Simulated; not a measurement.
# Ce3Sn: unfolded bands

How much of the parent's band structure survives the superstructure in Ce3Sn? Spin–orbit coupling is left out of the bands unless a step names it.

Main program and level: unnamed code; DFT, LDA+U, plane-wave PAW, default files, scalar-relativistic, in the first sound run; inputs show where later runs differ.

In doubt: a part-filled 4f shell, where there is one, can sit in one of many states, so energies may not be the lowest and differences between runs may mislead; derivatives with an open 4f shell can jump between states, which bears on forces and vibrations.

## Step 1: Set-up

The structure is cubic, space group Pm-3m (No. 221). Conventional cell: a = 4.927 Å, b = 4.927 Å, c = 4.927 Å, α = 90.00°, β = 90.00°, γ = 90.00°. Nearest to Ce lie 8 Ce at 3.48 Å and 4 Sn at 3.48 Å. Nearest to Sn lie 12 Ce at 3.48 Å. Farther neighbours are not listed.

## Step 2: Unfolding onto the small cell

The supercell folds the bands of 4 small cells together. Projecting each state on the small cell's wave vectors undoes that and gives the initial-state part of what angle-resolved photoemission maps, without matrix elements.

input.yaml reads:

```yaml
crystal:
  lattice:
    - [4.927, 0.0, 0.0]
    - [0.0, 4.927, 0.0]
    - [0.0, 0.0, 4.927]
  atoms:
    - { symbol: Ce, position: [0.5, 0.5, 0.0], spin: 1.0 }
    - { symbol: Ce, position: [0.5, 0.0, 0.5], spin: 1.0 }
    - { symbol: Ce, position: [0.0, 0.5, 0.5], spin: 1.0 }
    - { symbol: Sn, position: [0.0, 0.0, 0.0] }
magnetization:
  spin_polarized: true
kpoints:
  mp_grid: { grid: [8, 8, 8] }
  band_path:
    path:
      - [[0.0, 0.0, 0.0], [0.0, 0.5, 0.0], [0.5, 0.5, 0.0], [0.0, 0.0, 0.0], [0.5, 0.5, 0.5], [0.0, 0.5, 0.0]]
      - [[0.5, 0.5, 0.5], [0.5, 0.5, 0.0]]
    npoints: 8
scf:
  occupations: { method: fermi_dirac, width: 0.05 }
  n_extra_bands: 10
hamiltonian:
  xc: lda
  pseudopotentials: { kind: paw }
  hubbard: [{ species: Ce, l: f, u_eff: 5 }]
output:
  forces: true
  stress: true
  dos:
    projected: true
    de: 0.05
    e_range: [-30, 12]
    nscf_kmesh: { grid: [10, 10, 10] }
  fatbands: true
  eigenstates:
    kpoints:
      - [0.0, 0.0, 0.0]
      - [0.0, 0.08333333, 0.0]
      - [0.0, 0.16666667, 0.0]
      - [0.0, 0.25, 0.0]
      - [0.0, 0.33333333, 0.0]
      - [0.0, 0.41666667, 0.0]
      # [... 44 more points ...]
      - [0.16666667, 0.0, 0.0]
      - [0.08333333, 0.0, 0.0]
    e_range: [-9.0, 4.0]
    unfold: { supercell_matrix: [[-1, 1, 1], [1, -1, 1], [1, 1, -1]] }
```

Launch:

```sh
$ dft run input.yaml --threads 4 --pin off --max-ram 8192MiB --backend cpu --events-out ev --progress --plain --runs-dir out
```

Numbers of over 12 decimals in the logs are rounded to 6 here.

The program printed:

```text
Ce: projections on atomic orbitals take those of the free atom [Kr 4d10] 4f1 5s2 5p6 5d1 6s2, of charge +0.00 (hamiltonian.pseudopotentials.projection_atoms); the dataset's partial waves leave at most 1.4e-5 of an orbital's norm unspanned inside its sphere
Sn: projections on atomic orbitals take those of the free atom [Kr] 4d10 5s2 5p2, of charge +0.00 (hamiltonian.pseudopotentials.projection_atoms); the dataset's partial waves leave at most 5.0e-6 of an orbital's norm unspanned inside its sphere
scf.n_extra_bands = 10 over 25 filled bands (N_el = 50.0): the run solves 35 bands
Engine: dft, x86_64-unknown-linux-gnu
Pseudopotentials: kind: paw
Pseudopotential: Ce, paw, valence charge 12, recommended cutoff 420 eV (normal), Ce.paw
Pseudopotential: Sn, paw, valence charge 14, recommended cutoff 420 eV (normal), Sn.paw
Functional definition: SPW92
  exchange = slater_x
  correlation = pw_c
Crystal: 4 atoms, lattice volume = 119.605 Å³
Basis set: ecut = 420 eV, 2325 PW (Γ)
Bands: 53, of which v1, the nominal top of the filled ones, is band 25 counted from 1 (24 counted from 0)
Symmetry: 48 space group operations
Space group: Pm-3m (ITA 221), of the structure as read, at distance tolerance 4.9e-5 Å
Magnetic group: BNS 221.92 (UNI 1594), of the structure as read, at distance tolerance 4.9e-5 Å
k-points: 35 of 512
Non-local potential: Ce, projectors of the file, l = 0: 3, l = 1: 2, l = 2: 2, l = 3: 3
Non-local potential: Sn, projectors of the file, l = 0: 2, l = 1: 2, l = 2: 2, l = 3: 2
PAW form: soft (Blöchl's): semilocal exchange-correlation on the pseudo side does not see the compensation charge
PAW frozen core: Ce, regenerated for the run's functional, and the local potential with it (the file was generated under x = pbe(κ = 0.804, μ = 0.219515), c = pbe(β = 0.066725))
PAW frozen core: Sn, regenerated for the run's functional, and the local potential with it (the file was generated under x = pbe(κ = 0.804, μ = 0.219515), c = pbe(β = 0.066725))
PAW one-centre angular grid: Ce, 590 points (default); XC on 64 Gauss nodes
PAW one-centre angular grid: Sn, 590 points (default); XC on 64 Gauss nodes
Initial density: superposition of atomic densities (chi_scale 0.1, normalization cell, long waves kept (reshape's long-wave potential 0.00 eV rms))
Initial wavefunctions: pseudopotential atomic-orbital guess
Functional: x = slater, c = lda
SCF iter   1: F=—  HF=-25074.571060 eV  |F-HF|=—  |Δ(HF+E_count)|=         —  Δρ=9.49e-2 (↑3.63e-2 ↓9.49e-2)  dr2=8.50e0  dr2_m=1.53e0  M=3.075 μB ∫|m|=3.087 μB  β_m=0.30  ethr=3.10e-3  ⟨swp⟩=5.9  Hψ=15322  notcnv=0  defer=57
preconditioner: auto → Kerker (q_TF=auto, 2.359 Å⁻¹)  [metal: Δε(μ)=0.007 eV  Ē_g=15.339 eV  σ=0.050 eV  W_gap=0.04  n_scr=26 (ndim 8)  ℏωp=22.5 eV  f_vac=0.002  D(μ)=11.65/eV (n_scr^D=146)]
spin=Collinear: Kerker preconditioning applied to the charge; magnetization (m = ρ↑ − ρ↓) channel mixes plain (no charge-response kernel on spin).
SCF iter   2: F=—  HF=-25072.359334 eV  |F-HF|=—  |Δ(HF+E_count)|=    2.21e0  Δρ=6.77e-2 (↑2.46e-2 ↓6.77e-2)  dr2=3.95e0  dr2_m=8.46e-1  M=3.205 μB ∫|m|=3.222 μB  β_m=0.61  ethr=3.10e-3  ⟨swp⟩=3.7  Hψ=8389  notcnv=0
SCF iter   3: F=—  HF=-25070.834938 eV  |F-HF|=—  |Δ(HF+E_count)|=    1.52e0  Δρ=5.52e-3 (↑4.58e-3 ↓5.52e-3)  dr2=1.16e-1  dr2_m=7.34e-3  M=3.359 μB ∫|m|=3.395 μB  β_m=0.72  ethr=3.10e-3  ⟨swp⟩=3.5  Hψ=10879  notcnv=0  defer=1
SCF iter   4: F=—  HF=-25070.822092 eV  |F-HF|=—  |Δ(HF+E_count)|=   1.28e-2  Δρ=1.59e-3 (↑1.52e-3 ↓1.59e-3)  dr2=1.60e-2  dr2_m=8.26e-5  M=3.391 μB ∫|m|=3.429 μB  β_m=0.86  ethr=2.31e-4  ⟨swp⟩=3.0  Hψ=8445  notcnv=0  defer=1
SCF iter   5: F=—  HF=-25070.826336 eV  |F-HF|=—  |Δ(HF+E_count)|=   4.24e-3  Δρ=2.93e-4 (↑2.93e-4 ↓2.46e-4)  dr2=5.68e-4  dr2_m=1.22e-5  M=3.423 μB ∫|m|=3.459 μB  β_m=0.93  ethr=3.20e-5  ⟨swp⟩=2.6  Hψ=6618  notcnv=0
SCF iter   6: F=—  HF=-25070.828398 eV  |F-HF|=—  |Δ(HF+E_count)|=   2.06e-3  Δρ=1.46e-4 (↑1.46e-4 ↓1.27e-4)  dr2=4.67e-5  dr2_m=1.08e-5  M=3.447 μB ∫|m|=3.483 μB  β_m=0.96  ethr=1.14e-6  ⟨swp⟩=2.0  Hψ=6032  notcnv=0
Bands: 35, of which v1, the nominal top of the filled ones, is band 25 counted from 1 (24 counted from 0)
Initial density: handed on by an earlier stage of this run
SCF iter   1: F=—  HF=-25058.575133 eV  |F-HF|=—  |Δ(HF+E_count)|=         —  Δρ=3.98e-2 (↑3.98e-2 ↓3.90e-2)  dr2=1.68e0  dr2_m=1.47e0  M=-4.669 μB ∫|m|=8.587 μB  ethr=2.00e-6  ⟨swp⟩=9.1  Hψ=17483  notcnv=0  defer=37
preconditioner: auto → Kerker (q_TF=auto, 2.359 Å⁻¹)  [metal: Δε(μ)=0.040 eV  Ē_g=4.924 eV  σ=0.050 eV  W_gap=0.19  n_scr=26 (ndim 8)  ℏωp=13.6 eV  f_vac=0.004  D(μ)=1.98/eV (n_scr^D=6)]
spin=Collinear: Kerker preconditioning applied to the charge; magnetization (m = ρ↑ − ρ↓) channel mixes plain (no charge-response kernel on spin).
SCF iter   2: F=—  HF=-25075.850247 eV  |F-HF|=—  |Δ(HF+E_count)|=    1.73e1  Δρ=1.35e-1 (↑1.35e-1 ↓2.61e-2)  dr2=4.06e1  dr2_m=4.03e0  M=-2.383 μB ∫|m|=2.474 μB  β_m=0.30  ethr=2.00e-6  ⟨swp⟩=20.0  Hψ=30807  notcnv=1  defer=1
SCF iter   3: F=—  HF=-25069.874030 eV  |F-HF|=—  |Δ(HF+E_count)|=    5.98e0  Δρ=7.24e-2 (↑7.24e-2 ↓2.16e-2)  dr2=1.47e1  dr2_m=1.18e0  M=-1.241 μB ∫|m|=2.178 μB  β_m=0.46  ethr=2.00e-6  ⟨swp⟩=12.9  Hψ=17544  notcnv=0  defer=196
SCF iter   4: F=—  HF=-25069.677746 eV  |F-HF|=—  |Δ(HF+E_count)|=   1.96e-1  Δρ=7.83e-2 (↑7.83e-2 ↓2.13e-2)  dr2=6.76e0  dr2_m=1.65e0  M=1.890 μB ∫|m|=3.468 μB  β_m=0.21  ethr=2.00e-6  ⟨swp⟩=17.6  Hψ=27283  notcnv=0  defer=298
SCF iter   5: F=—  HF=-25069.211866 eV  |F-HF|=—  |Δ(HF+E_count)|=   4.66e-1  Δρ=3.43e-2 (↑3.43e-2 ↓1.96e-2)  dr2=1.02e0  dr2_m=6.42e-1  M=1.725 μB ∫|m|=3.424 μB  β_m=0.64  ethr=2.00e-6  ⟨swp⟩=13.4  Hψ=19499  notcnv=0  defer=120
SCF iter   6: F=—  HF=-25070.909199 eV  |F-HF|=—  |Δ(HF+E_count)|=    1.70e0  Δρ=1.30e-2 (↑1.30e-2 ↓8.41e-3)  dr2=5.38e-1  dr2_m=7.06e-2  M=2.378 μB ∫|m|=3.185 μB  β_m=0.66  ethr=2.00e-6  ⟨swp⟩=11.1  Hψ=14637  notcnv=0  defer=184
SCF iter   7: F=—  HF=-25071.044576 eV  |F-HF|=—  |Δ(HF+E_count)|=   1.35e-1  Δρ=2.50e-2 (↑2.50e-2 ↓3.07e-3)  dr2=8.32e-1  dr2_m=1.66e-1  M=2.945 μB ∫|m|=3.129 μB  β_m=0.83  ethr=2.00e-6  ⟨swp⟩=7.7  Hψ=9852  notcnv=0  defer=179  recentre
SCF iter   8: F=—  HF=-25071.042113 eV  |F-HF|=—  |Δ(HF+E_count)|=   2.46e-3  Δρ=1.72e-2 (↑1.72e-2 ↓2.50e-3)  dr2=4.45e-1  dr2_m=6.34e-2  M=3.311 μB ∫|m|=3.375 μB  β_m=0.92  ethr=2.00e-6  ⟨swp⟩=7.9  Hψ=9126  notcnv=0  defer=168
SCF iter   9: F=—  HF=-25070.965652 eV  |F-HF|=—  |Δ(HF+E_count)|=   7.65e-2  Δρ=8.31e-3 (↑8.31e-3 ↓1.85e-3)  dr2=1.12e-1  dr2_m=1.17e-2  M=3.626 μB ∫|m|=3.682 μB  β_m=0.96  ethr=2.00e-6  ⟨swp⟩=8.3  Hψ=9446  notcnv=0  defer=174
SCF iter  10: F=—  HF=-25070.935107 eV  |F-HF|=—  |Δ(HF+E_count)|=   3.05e-2  Δρ=2.05e-3 (↑2.05e-3 ↓6.96e-4)  dr2=8.04e-3  dr2_m=5.10e-4  M=3.700 μB ∫|m|=3.757 μB  β_m=0.98  ethr=2.00e-6  ⟨swp⟩=7.9  Hψ=8789  notcnv=0  defer=192
SCF iter  11: F=—  HF=-25070.932063 eV  |F-HF|=—  |Δ(HF+E_count)|=   3.04e-3  Δρ=3.88e-4 (↑3.88e-4 ↓2.08e-4)  dr2=3.63e-4  dr2_m=9.48e-6  M=3.710 μB ∫|m|=3.768 μB  β_m=0.99  ethr=2.00e-6  ⟨swp⟩=6.2  Hψ=6647  notcnv=0  defer=175
SCF iter  12: F=—  HF=-25070.931917 eV  |F-HF|=—  |Δ(HF+E_count)|=   1.47e-4  Δρ=4.71e-5 (↑4.71e-5 ↓2.46e-5)  dr2=4.41e-6  dr2_m=4.29e-7  M=3.713 μB ∫|m|=3.770 μB  β_m=0.99  ethr=7.26e-7  ⟨swp⟩=3.5  Hψ=5104  notcnv=0  defer=163
SCF iter  13: F=—  HF=-25070.931915 eV  |F-HF|=—  |Δ(HF+E_count)|=   1.95e-6  Δρ=9.77e-6 (↑9.77e-6 ↓9.63e-6)  dr2=1.95e-7  dr2_m=7.17e-8  M=3.715 μB ∫|m|=3.771 μB  β_m=1.00  ethr=8.82e-9  ⟨swp⟩=2.8  Hψ=4480  notcnv=0  defer=159
SCF iter  14: F=-25070.931915 eV  HF=-25070.931915 eV  |F-HF|=1.23e-9  |Δ(HF+E_count)|=   1.73e-7  Δρ=2.06e-6 (↑2.05e-6 ↓2.06e-6)  dr2=7.03e-9  dr2_m=3.18e-9  M=3.716 μB ∫|m|=3.773 μB  ethr=2.00e-10  ⟨swp⟩=26.4  Hψ=24817  notcnv=0
SCF 1 converged in 14 iterations: F = -25070.931915 eV  dr2 = 7.03e-9
  greatest PAW one-centre occupation: 0.991 electrons in one spin orbital (limit 2), on the Sn atom at site 3 (counted from 0), in its partial waves of l = 2
NSCF: frozen V_eff on 50 k-points
NSCF: frozen V_eff on 56 k-points
[...]
SCF converged after 20 iterations (6 of them in the search for the orbital order of the open f shells)
Magnetization: 3.7158 μB (26.8579 up, 23.1421 down)
Absolute magnetization: 3.7435 μB (∫|ρ↑−ρ↓|, with the PAW one-centre terms)
Spin contamination: 0.0072 ħ² per cell (⟨S²⟩ above its minimum at these occupations)
Per-site moments (μB) at R_I (Å): [(1.135515, 1.437115), (1.135515, 1.437115), (1.135515, 1.437115), (-0.00542228, 1.437115)]
Free energy (F): -25070.931915 eV
Harris-Foulkes:  -25070.931915 eV  (|F-HF|=1.23e-9)
Internal energy: -25070.889832 eV  (E = F + TS)
E sigma→0 (E₀):  -25070.910874 eV
Entropy (-TS):   -0.042083 eV (-10.521 meV/atom)
Fermi energy:    13.011870 eV
--- Per-component energies (eV) ---
  E_band       = -111.976799
  E_kinetic    = 1295.640252
  E_local      = -2023.465552  (includes V_loc(G=0)·N_el)
  E_nonlocal   = -125.170985
  E_hartree    = 925.427769
  E_xc         = -1039.155838
  E_vxc        = -834.920343  (∫ρ·V_xc dr)
  E_hubbard    = 0.561212  (on-site DFT+U / exact-exchange correction)
  E_vhub       = -6.742706  (the Hubbard potential's part of the band-sum identity)
  E_paw        = -19909.162460  (= ΣΔE_a)
  E_vpaw       = -268.171145  (= ΣTr[D̂ρ^β])
  E_aug_tail   = -0.000000  (compensation charges beyond the density's cutoff)
  E_ewald      = -4197.295179
  E_core_change = 1.730949  (= ΣΔE_core)
  E_smearing   = -0.042083  (= −TS)
  E_closure    = 0.000000  (closes the sum)
  Σ components = -25070.931915   (vs F -25070.931915, Δ=0.00e0)
--- Forces (eV/Å), atoms counted from 1 ---
  atom   1  Ce    -0.00000000     0.00000000     0.00000000
  atom   2  Ce    -0.00000000    -0.00000000    -0.00000000
  atom   3  Ce     0.00000000     0.00000000     0.00000000
  atom   4  Sn     0.00000000    -0.00000000     0.00000000
  max |Σ_I F_I| component: 4.13e-29 eV/Å
--- Stress (GPa, compression-positive) ---
       -1.736489       0.000000       0.000000
        0.000000      -1.736489       0.000000
       -0.000000       0.000000      -1.736489
  P = ⅓ Tr σ = -1.7365 GPa (-17.365 kbar)
--- Band table (eV; the first three rows and the last of 70) ---
  k-point 0 ↑: bands = [... 21 lower, 10.7718, 11.5669, 11.5669, 11.7239, 11.7239, 11.7239, 13.0885, 13.0885, ... 6 higher]
  k-point 1 ↑: bands = [... 21 lower, 10.7578, 11.3095, 11.7241, 11.7241, 11.7589, 11.7737, 13.0108, 13.1015, ... 6 higher]
  k-point 2 ↑: bands = [... 21 lower, 10.7332, 10.7555, 11.6394, 11.6394, 11.9087, 12.2645, 13.2155, 13.3409, ... 6 higher]
  k-point 34 ↓: bands = [... 21 lower, 12.4652, 12.4652, 12.4652, 14.4676, 14.4676, 14.4676, 15.5535, 15.6088, ... 6 higher]
Occupation matrices written to <dir>
```

Run time: 77 s. Hardware: 4 threads of Intel Xeon Platinum 8375C at 2.90GHz (Ice Lake), shared host; peak memory 0.89 GiB; 4.6 min of CPU time.

The column dr2 measures how far the density is from self-consistency, as an energy; F and HF (Harris–Foulkes) agree once it is small.

Numbers from this step:

```yaml
free_energy: -25070.9319 eV
energy_at_zero_smearing: -25070.9109 eV
smearing_term_ts: 0.04208 eV
fermi_energy: 13.01 eV
magnetization: 3.716 μB
absolute_magnetization: 3.744 μB
site_moments: 1.136, 1.136, 1.136, -0.005422 μB
symmetry_operations: 48
pressure: -1.736 GPa
zero_of_energy: Fermi level
share_of_occupied_states_in_no_projected_shell: 0.001 of the occupied states in the window
dos_at_the_fermi_level: 4.696 states/eV/cell
```

A(k,E), total, spin up over k along the path and E. Zero: Fermi level.

Ten even steps from '_' (0.01 eV⁻¹) to '@' (1.82 eV⁻¹), each cell a mean:
```
..====**::______..::**++++**........----::::::--..--**..____
____++%%::______..::..==::....______....----++--..--++::____
__..==::--______::::....::..::..____::----::::----==..--..__
--++::..::++++==::__..--++--::------::::________====--::++++
....____..::----::::::--::====::..::::::........--..__::::::
__....----::....------::........____....::++++##::____..::..
--::::::==##@@%%--::::____..__::--::..::==::----====--==%%@@
....::------++++**++::....::::::....::--::++**--..==****====
++++++++**##****%%##%%@@%%****++++++++==++++==++**##**####**
::--::::--==::------==--====----::::----==::::::--::::::--::
..__..::::__....________________....__..__________......__..
______..____________________________________________________
____________________________________________________________
____________________________________________________________
____________________________________________________________
____________________________________________________________
____________________________________________________________
______________________......________________________________
____::....________..____..::::______..::::..__..........____
::--______..__..____________..--::::::____....__________..__
..______________________________....________________________
____________________________________________________________
```
Columns: k along the path (Å⁻¹) from 0 to 5.72 (not evenly spaced); rows upwards: E (eV) from -8.70 to 1.88.

A(k,E), total, spin dn over k along the path and E. Zero: Fermi level.

Ten even steps from '0' (0.01 eV⁻¹) to '9' (1.64 eV⁻¹), each cell a mean:
```
126720000235431011122344136100
005730002302212000134444243300
024132113113522201231001553321
441116662133465543321000422256
111221222423212111211234100222
112366554230010111113567310155
212334992210011122133462345679
002122126521112100111312134421
010012013345532100102001310120
111022210111110111121000110112
000210000000000000000000011000
000000000000000000000000000000
000000000000000000000000000000
000000000000000000000000000000
000000000000000000000000000000
000000000000000000000000000000
000000000000000000000000000000
000100000011110000000000000000
012110001100013100222111101100
330001110000000333200110000011
100000000000000011000000000000
000000000000000000000000000000
```
Columns: k along the path (Å⁻¹) from 0 to 5.72 (not evenly spaced); rows upwards: E (eV) from -8.70 to 1.88.

The electronic bands at the labelled points (eV, zero at the Fermi level; # counts the bands kept):

```
    point  up #9  up #10  up #11  up #12  down #5  down #6  down #7  down #8
        Γ  -1.29   -1.29    0.08    0.08    -0.98    -0.98    -0.98     0.19
  halfway  -1.10   -0.75    0.20    0.33    -1.21    -0.78    -0.54     0.42
        X  -0.85    0.28    1.14    1.19    -1.25    -0.50     0.55     1.34
  halfway  -0.36    0.06    0.44    1.14    -0.77    -0.01     0.35     0.73
        M  -0.27    0.30    0.41    1.18     0.04     0.04     0.50     0.76
  halfway  -0.70   -0.28   -0.14    0.85    -1.60    -0.43    -0.01     0.17
        Γ  -1.29   -1.29    0.08    0.08    -0.98    -0.98    -0.98     0.19
  halfway  -0.41   -0.41    0.44    0.89    -1.30    -0.12    -0.12     0.76
        R  -0.66   -0.66    1.09    1.09    -0.55    -0.55    -0.55     1.46
  halfway  -0.18   -0.05    0.49    0.52    -0.76     0.10     0.22     0.80
        X  -0.85    0.28    1.14    1.19    -1.25    -0.50     0.55     1.34
jump to R  -0.66   -0.66    1.09    1.09    -0.55    -0.55    -0.55     1.46
  halfway  -0.49   -0.49    0.98    0.98    -0.65    -0.24    -0.24     1.33
        M  -0.27    0.30    0.41    1.18     0.04     0.04     0.50     0.76
```

Of the projections kept (Ce s, Ce d, Ce f, Sn s, Sn p, not projected), the largest for each band there; the rest of the weight can lie on other orbitals:

```
point      up #9     up #10     up #11     up #12    down #5    down #6    down #7    down #8
    Γ  Ce d 1.00  Ce d 1.00  Sn p 0.84  Sn p 0.84  Ce d 1.00  Ce d 1.00  Ce d 1.00  Sn p 0.87
    X  Ce d 0.97  Ce d 0.90  Ce d 0.74  Ce d 0.68  Ce d 0.75  Ce d 0.97  Ce d 0.90  Ce d 0.79
    M  Ce d 0.90  Ce d 0.65  Ce d 0.93  Ce d 0.76  Ce d 0.90  Ce d 0.90  Ce d 0.65  Ce d 0.93
    Γ  Ce d 1.00  Ce d 1.00  Sn p 0.84  Sn p 0.84  Ce d 1.00  Ce d 1.00  Ce d 1.00  Sn p 0.87
    R  Sn p 0.90  Sn p 0.90  Ce d 1.00  Ce d 1.00  Sn p 0.91  Sn p 0.91  Sn p 0.91  Ce d 1.00
    X  Ce d 0.97  Ce d 0.90  Ce d 0.74  Ce d 0.68  Ce d 0.75  Ce d 0.97  Ce d 0.90  Ce d 0.79
```

[end of part 1 of 3]

[Logs are printed without paths, hosts, clocks, repeated set-up lines and the standing remarks that a program may print on its own settings, such as how far it seeks lower states.]

[Hosts, paths, dates, database ids (printed as entryN), source tags and the programs' standing remarks are cut or masked in the printed files.]

[Maps of the electrostatic potential energy from the program leave out the sawtooth potential of an applied field or a dipole correction, so their vacuum need not be flat; work functions include it.]
